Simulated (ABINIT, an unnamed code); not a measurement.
**Converging GW for F (C2/c) in ABINIT**

What does each rung of G0W0 on F (C2/c) cost, and what does it buy?

Method: LDA and many-body steps on it, plane waves, in ABINIT 10.8.3.

### 1. Starting point

Symmetry: C2/c, No. 15, monoclinic system. The conventional cell has a = 5.113 Å, b = 3.168 Å, c = 6.622 Å, α = 90.00°, β = 94.87°, γ = 90.00°. Nearest to F lie 1 F at 1.41 Å.

The cell and positions are those that the Materials Project relaxed with its own functionals (PBE, PBE+U or r2SCAN), kept fixed.

### 2. Empty states on the mesh, 4×4×2 mesh, 108 bands

This step: ABINIT 10.8.3; DFT, LDA, plane waves, norm-conserving pseudopotentials.

The sums over transitions need many empty states on a uniform mesh; this step solves for them.

run.abi

```
acell 3*1.0 Angstrom
rprim 
  2.556322424600 -1.584027248600 -0.000000000000
  2.556322424600 1.584027248600 -0.000000000000
  -0.562110604000 -0.000000000000 6.597708898900
ntypat 1
znucl 9
natom 4
typat 1 1 1 1
xred 
  0.595832880000 0.915335970000 0.597955500000
  0.084664030000 0.404167120000 0.902044500000
  0.404167120000 0.084664030000 0.402044500000
  0.915335970000 0.595832880000 0.097955500000
pp_dirpath "pseudos"
pseudos "F.upf"
ecut 36
ngkpt 4 4 2
nshiftk 1
shiftk 0 0 0
kptopt 1
chksymbreak 0
irdden 1
istwfk *1
nband 108
prtvol 0
optdriver 6
gwr_task "HDIAGO"
paral_kgb 0
occopt 1
indata_prefix "in"
outdata_prefix "out"
tmpdata_prefix "tmp"
```

Command:

```bash
$ OMP_NUM_THREADS=1 mpirun -n 4 abinit run.abi > log
```

Output:

```text
.Version 10.8.3 of ABINIT. v10.8.2 released Aug 2026.

 Symmetries : space group C2/c (# 15); Bravais mC (1-face-center monocl.)
[... echo of the input left out ...]
== DATASET  1 ==================================================================
-   mpi_nproc: 4, omp_nthreads: 1 (-1 if OMP is not activated)

--- !DatasetInfo
iteration_state: {dtset: 1, }
dimensions: {natom: 4, nkpt: 14, mband: 108, nsppol: 1, nspinor: 1, nspden: 1, mpw: 3742, }
cutoff_energies: {ecut:  36.0, pawecutdg:  -1.0, }
[...]
Direct band gap semiconductor
 Fundamental gap:     2.348 (eV)
   VBM:    -4.080 (eV) at k: [ 0.0000E+00,  0.0000E+00,  0.0000E+00]
   CBM:    -1.732 (eV) at k: [ 0.0000E+00,  0.0000E+00,  0.0000E+00]
 Direct gap:         2.348 (eV) at k: [ 0.0000E+00,  0.0000E+00,  0.0000E+00]

== END DATASET(S) ==============================================================
================================================================================

 -outvars: echo values of variables after computation  --------
           etotal      0.0000000000E+00
            nband         108
             nkpt          14
          spgroup          15
 [... the other variables as echoed above ...]

 Calculation completed.
```

Run time: 3.4 min. Hardware: 4 MPI ranks of Arm Neoverse N1, shared host; peak memory 3.2 GiB.

This step gave:

| Item | Value |
| --- | --- |
| gap | 2.348 eV |
| k of the valence top | 0, 0, 0 |
| k of the conduction bottom | 0, 0, 0 |
| least direct gap | 2.348 eV |
| k points computed | 14 |
| lowest point of the top converged band, above the valence top | 77.6368 eV |

On this mesh the gap is 2.348 eV.

The density comes from a self-consistent run that is not shown.

### 3. Screening, 4×4×2 mesh, 24 bands, screening to 62.6 eV

The RPA dielectric matrix is built and inverted for each q.

This step: RPA screening on LDA, plane waves, norm-conserving pseudopotentials.

Edit run.abi of step 2 so:

```diff
@@ -22,10 +22,11 @@
 chksymbreak 0
-irdden 1
 istwfk *1
-nband 108
-prtvol 0
-optdriver 6
-gwr_task "HDIAGO"
-paral_kgb 0
 occopt 1
+irdwfk 1
+optdriver 3
+nband 24
+ecuteps 2.3
+inclvkb 2
+awtr 1
+symchi 1
 indata_prefix "in"
```

Output:

```text
.Version 10.8.3 of ABINIT. v10.8.2 released Aug 2026.

 Symmetries : space group C2/c (# 15); Bravais mC (1-face-center monocl.)
[... echo of the input left out ...]
== DATASET  1 ==================================================================
-   mpi_nproc: 4, omp_nthreads: 1 (-1 if OMP is not activated)

--- !DatasetInfo
iteration_state: {dtset: 1, }
dimensions: {natom: 4, nkpt: 14, mband: 24, nsppol: 1, nspinor: 1, nspden: 1, mpw: 3742, }
cutoff_energies: {ecut:  36.0, pawecutdg:  -1.0, }
electrons: {nelect:   2.80000000E+01, charge:   0.00000000E+00, occopt:   1.00000000E+00, tsmear:   1.00000000E-02, }

 SCREENING: Calculation of the susceptibility and dielectric matrices

 Based on a program developped by R.W. Godby, V. Olevano, G. Onida, and L. Reining.
 Incorporated in ABINIT by V. Olevano, G.-M. Rignanese, and M. Torrent.
.Using double precision arithmetic ; gwpc =  8

[... cell and pseudopotentials left out ...]
--------------------------------------------------------------------------------

 ==== K-mesh for the wavefunctions ====
 Number of points in the irreducible wedge :    14
[... list of points left out ...]
 Together with  4 symmetry operations and time-reversal symmetry
 yields    32 points in the full Brillouin Zone.

 ==== Q-mesh for the screening function ====
 Number of points in the irreducible wedge :    14
[... list of points left out ...]
 Together with  4 symmetry operations and time-reversal symmetry
 yields    32 points in the full Brillouin Zone.

 setmesh: FFT mesh size selected  =    24x   24x   48
          total number of points  =        27648

 vcoul_init : cutoff-mode = AUXILIARY_FUNCTION
 q-points for optical limit:   1
     1)      0.000010    0.000020    0.000030

- screening: taking advantage of time-reversal symmetry
- Maximum band index for partially occupied states nbvw = 14
- Remaining bands to be divided among processors   nbcw = 10
- Number of bands treated by each node ~2

 Number of electrons calculated from density =   28.0000; Expected =   28.0000
 average of density, n =  0.077653
 r_s =    1.4541
 omega_plasma =   26.8804 [eV]

 calculating chi0 at frequencies [eV] :
  1    0.000000E+00    0.000000E+00
  2    0.000000E+00    2.688039E+01

--------------------------------------------------------------------------------
  q-point number  1        q = ( 0.000000, 0.000000, 0.000000) [r.l.u.]
--------------------------------------------------------------------------------
[... chi0 elements left out ...]
 For q-point:  0.000010 0.000020 0.000030
  dielectric constant =   1.9421
  dielectric constant without local fields =   2.1757

  Average fulfillment of the sum rule on Im[epsilon] for q-point    1 :     16.88  [%]
[... wings left out ...]
  q-point number  2        q = ( 0.250000, 0.000000, 0.000000) [r.l.u.]
--------------------------------------------------------------------------------
[... chi0 elements left out ...]
  Average fulfillment of the sum rule on Im[epsilon] for q-point    2 :     15.95  [%]

 [... 12 further q-points ...]
```

It took 13 s on 4 MPI ranks; peak memory 0.75 GiB.

Numbers from this step:

| Property | Result |
| --- | --- |
| ε∞ with local fields, on this mesh, along the program's q direction | 1.942 |
| the same without local fields | 2.176 |
| plasma frequency | 26.88 eV |
| plane waves in the screening matrix | 53 |

Local fields lower ε∞ by 11 %. On a Γ-centred mesh this coarse the value itself is usually too large, while a short band sum pulls it down.

### 4. 24 bands, 62.6 eV

The self-energy is evaluated for the states that the input lists, and the levels follow from it, in one-shot runs by the linearised quasiparticle equation.

This step: G0W0 on LDA, plane waves, norm-conserving pseudopotentials.

Edit run.abi of step 3 so:

```diff
@@ -25,8 +25,15 @@
 irdwfk 1
-optdriver 3
+optdriver 4
 nband 24
+gwcalctyp 0
+ecutsigx 36
+symsigma 1
+nkptgw 1
+kptgw 
+  0.0000000000 0.0000000000 0.0000000000
+bdgw 
+  13 16
 ecuteps 2.3
-inclvkb 2
-awtr 1
-symchi 1
+irdscr 1
+ppmodel 1
 indata_prefix "in"
```

Output:

```text
.Version 10.8.3 of ABINIT. v10.8.2 released Aug 2026.

 Symmetries : space group C2/c (# 15); Bravais mC (1-face-center monocl.)
[... echo of the input left out ...]
== DATASET  1 ==================================================================
-   mpi_nproc: 4, omp_nthreads: 1 (-1 if OMP is not activated)

--- !DatasetInfo
iteration_state: {dtset: 1, }
dimensions: {natom: 4, nkpt: 14, mband: 24, nsppol: 1, nspinor: 1, nspden: 1, mpw: 3742, }
cutoff_energies: {ecut:  36.0, pawecutdg:  -1.0, }
electrons: {nelect:   2.80000000E+01, charge:   0.00000000E+00, occopt:   1.00000000E+00, tsmear:   1.00000000E-02, }

 SIGMA: Calculation of the GW corrections

 Based on a program developped by R.W. Godby, V. Olevano, G. Onida, and L. Reining.
 Incorporated in ABINIT by V. Olevano, G.-M. Rignanese, and M. Torrent.
.Using double precision arithmetic ; gwpc =  8

[... cell and pseudopotentials left out ...]
--------------------------------------------------------------------------------

 ==== K-mesh for the wavefunctions ====
 Number of points in the irreducible wedge :    14
[... list of points left out ...]
 Together with  4 symmetry operations and time-reversal symmetry
 yields    32 points in the full Brillouin Zone.

 ==== Q-mesh for screening function ====
 Number of points in the irreducible wedge :    14
[... list of points left out ...]
 Together with  4 symmetry operations and time-reversal symmetry
 yields    32 points in the full Brillouin Zone.

 vcoul_init : cutoff-mode = AUXILIARY_FUNCTION
 q-points for optical limit:   1
     1)      0.000010    0.000020    0.000030
 setmesh: FFT mesh size selected  =    32x   32x   72
          total number of points  =        73728

 Number of electrons calculated from density =   28.0000; Expected =   28.0000
 average of density, n =  0.077653
 r_s =    1.4541
 omega_plasma =   26.8804 [eV]

 === KS Band Gaps ===
  >>>> For spin  1
   Minimum direct gap =   2.3481 [eV], located at k-point      :   0.0000  0.0000  0.0000
   Fundamental gap    =   2.3481 [eV], Top of valence bands at :   0.0000  0.0000  0.0000
                                       Bottom of conduction at :   0.0000  0.0000  0.0000
 SIGMA fundamental parameters:
 PLASMON POLE MODEL  1
 number of plane-waves for SigmaX                 3701
 number of plane-waves for SigmaC and W             53
 number of plane-waves for wavefunctions          3701
 number of bands                                    24
 number of independent spin polarizations            1
 number of spinorial components                      1
 number of k-points in IBZ                          14
 number of q-points in IBZ                          14
 number of symmetry operations                       4
 number of k-points in BZ                           32
 number of q-points in BZ                           32
 number of frequencies for dSigma/dE                 9
 frequency step for dSigma/dE [eV]                0.25
 number of omega for Sigma on real axis              0
 max omega for Sigma on real axis  [eV]           0.00
 zcut for avoiding poles [eV]                     0.10

 EPSILON^-1 parameters (SCR file):
 dimension of the eps^-1 matrix on file             53
 dimension of the eps^-1 matrix used                53
 number of plane-waves for wavefunctions          3701
 number of bands                                    24
 number of q-points in IBZ                          14
 number of frequencies                               2
 number of real frequencies                          1
 number of imag frequencies                          1

 matrix elements of self-energy operator (all in [eV])

 Perturbative Calculation

--- !SelfEnergy_ee
iteration_state: {dtset: 1, }
kpoint     : [   0.000,    0.000,    0.000, ]
spin       : 1
KS_gap     :    2.348
QP_gap     :    9.105
Delta_QP_KS:    6.757
data: !SigmaeeData |
     Band     E0 <VxcDFT>   SigX SigC(E0)      Z dSigC/dE  Sig(E)    E-E0       E
       13  -4.139 -23.575 -32.236   4.988   0.785  -0.273 -26.460  -2.885  -7.024
       14  -4.080 -23.618 -32.282   4.982   0.785  -0.275 -26.507  -2.889  -6.969
       15  -1.732 -22.265 -15.379  -2.076   0.804  -0.244 -18.397   3.868   2.136
       16  -0.609 -24.172 -16.310  -2.449   0.784  -0.275 -19.926   4.245   3.636

== END DATASET(S) ==============================================================
================================================================================

 -outvars: echo values of variables after computation  --------
           etotal      0.0000000000E+00
            nband          24
             nkpt          14
          spgroup          15
 [... the other variables as echoed above ...]

 Calculation completed.
```

Run time: 3.1 s. Hardware: 4 MPI ranks; peak memory 0.24 GiB; 12 s of CPU time.

This step gave:

```
G0W0 gap on the points computed              : 9.105 eV
starting gap on the mesh                     : 2.348 eV
k of the valence top                         : 0, 0, 0
k of the conduction bottom                   : 0, 0, 0
Z at the valence top                         : 0.785
Z at the conduction bottom                   : 0.804
least direct G0W0 gap on the computed points : 9.105 eV
```

The gap on the mesh goes from 2.35 eV to 9.11 eV, a correction of +6.76 eV.

### 5. Screening, 4×4×2 mesh, 49 bands, screening to 114.3 eV

This step: RPA screening on LDA, plane waves, norm-conserving pseudopotentials.

Edit run.abi of step 4 so:

```diff
@@ -25,15 +25,8 @@
 irdwfk 1
-optdriver 4
-nband 24
-gwcalctyp 0
-ecutsigx 36
-symsigma 1
-nkptgw 1
-kptgw 
-  0.0000000000 0.0000000000 0.0000000000
-bdgw 
-  13 16
-ecuteps 2.3
-irdscr 1
-ppmodel 1
+optdriver 3
+nband 49
+ecuteps 4.2
+inclvkb 2
+awtr 1
+symchi 1
 indata_prefix "in"
```

Output:

```text
.Version 10.8.3 of ABINIT. v10.8.2 released Aug 2026.

 Symmetries : space group C2/c (# 15); Bravais mC (1-face-center monocl.)
[... echo of the input left out ...]
== DATASET  1 ==================================================================
-   mpi_nproc: 4, omp_nthreads: 1 (-1 if OMP is not activated)

--- !DatasetInfo
iteration_state: {dtset: 1, }
dimensions: {natom: 4, nkpt: 14, mband: 49, nsppol: 1, nspinor: 1, nspden: 1, mpw: 3742, }
cutoff_energies: {ecut:  36.0, pawecutdg:  -1.0, }
electrons: {nelect:   2.80000000E+01, charge:   0.00000000E+00, occopt:   1.00000000E+00, tsmear:   1.00000000E-02, }

 SCREENING: Calculation of the susceptibility and dielectric matrices

 Based on a program developped by R.W. Godby, V. Olevano, G. Onida, and L. Reining.
 Incorporated in ABINIT by V. Olevano, G.-M. Rignanese, and M. Torrent.
.Using double precision arithmetic ; gwpc =  8

[... cell and pseudopotentials left out ...]
--------------------------------------------------------------------------------

 ==== K-mesh for the wavefunctions ====
 Number of points in the irreducible wedge :    14
[... list of points left out ...]
 Together with  4 symmetry operations and time-reversal symmetry
 yields    32 points in the full Brillouin Zone.

 ==== Q-mesh for the screening function ====
 Number of points in the irreducible wedge :    14
[... list of points left out ...]
 Together with  4 symmetry operations and time-reversal symmetry
 yields    32 points in the full Brillouin Zone.

 setmesh: FFT mesh size selected  =    24x   24x   48
          total number of points  =        27648

 vcoul_init : cutoff-mode = AUXILIARY_FUNCTION
 q-points for optical limit:   1
     1)      0.000010    0.000020    0.000030

- screening: taking advantage of time-reversal symmetry
- Maximum band index for partially occupied states nbvw = 14
- Remaining bands to be divided among processors   nbcw = 35
- Number of bands treated by each node ~8

 Number of electrons calculated from density =   28.0000; Expected =   28.0000
 average of density, n =  0.077653
 r_s =    1.4541
 omega_plasma =   26.8804 [eV]

 calculating chi0 at frequencies [eV] :
  1    0.000000E+00    0.000000E+00
  2    0.000000E+00    2.688039E+01

--------------------------------------------------------------------------------
  q-point number  1        q = ( 0.000000, 0.000000, 0.000000) [r.l.u.]
--------------------------------------------------------------------------------
[... chi0 elements left out ...]
 For q-point:  0.000010 0.000020 0.000030
  dielectric constant =   2.0594
  dielectric constant without local fields =   2.3471

  Average fulfillment of the sum rule on Im[epsilon] for q-point    1 :     36.56  [%]
[... wings left out ...]
  q-point number  2        q = ( 0.250000, 0.000000, 0.000000) [r.l.u.]
--------------------------------------------------------------------------------
[... chi0 elements left out ...]
  Average fulfillment of the sum rule on Im[epsilon] for q-point    2 :     40.13  [%]

 [... 12 further q-points ...]
```

Run time: 38 s. Hardware: 4 MPI ranks; peak memory 0.92 GiB; 2.5 min of CPU time.

This step gave:

| Quantity | Value |
| --- | --- |
| ε∞ with local fields, on this mesh, along the program's q direction | 2.059 |
| the same without local fields | 2.347 |
| plasma frequency | 26.88 eV |
| plane waves in the screening matrix | 155 |

(Continued in part 2 of 2.)

[Paths, hosts, dates, memory and timing lines, banners, echoed tables and standing remarks are left out of the program output.]

[Logs are printed without paths, hosts, clocks, repeated set-up lines and the standing remarks that a program may print on its own settings, such as how far it seeks lower states.]

[Runs of the session that timed out or met a known fault of the program may be left out.]

[Hosts, paths, dates, database ids (printed as entryN), source tags and the programs' standing remarks are cut or masked in the printed files.]

[G0W0 gaps are taken among the corrected bands and points alone; a level outside them can change the order at an edge.]

[Where the unnamed code stands beside ABINIT at settings called matched, ABINIT's density can come from a denser mesh and the files from another edition; pairs whose starting gaps differed by over 0.03 eV were left out, so agreement reads better than it is.]
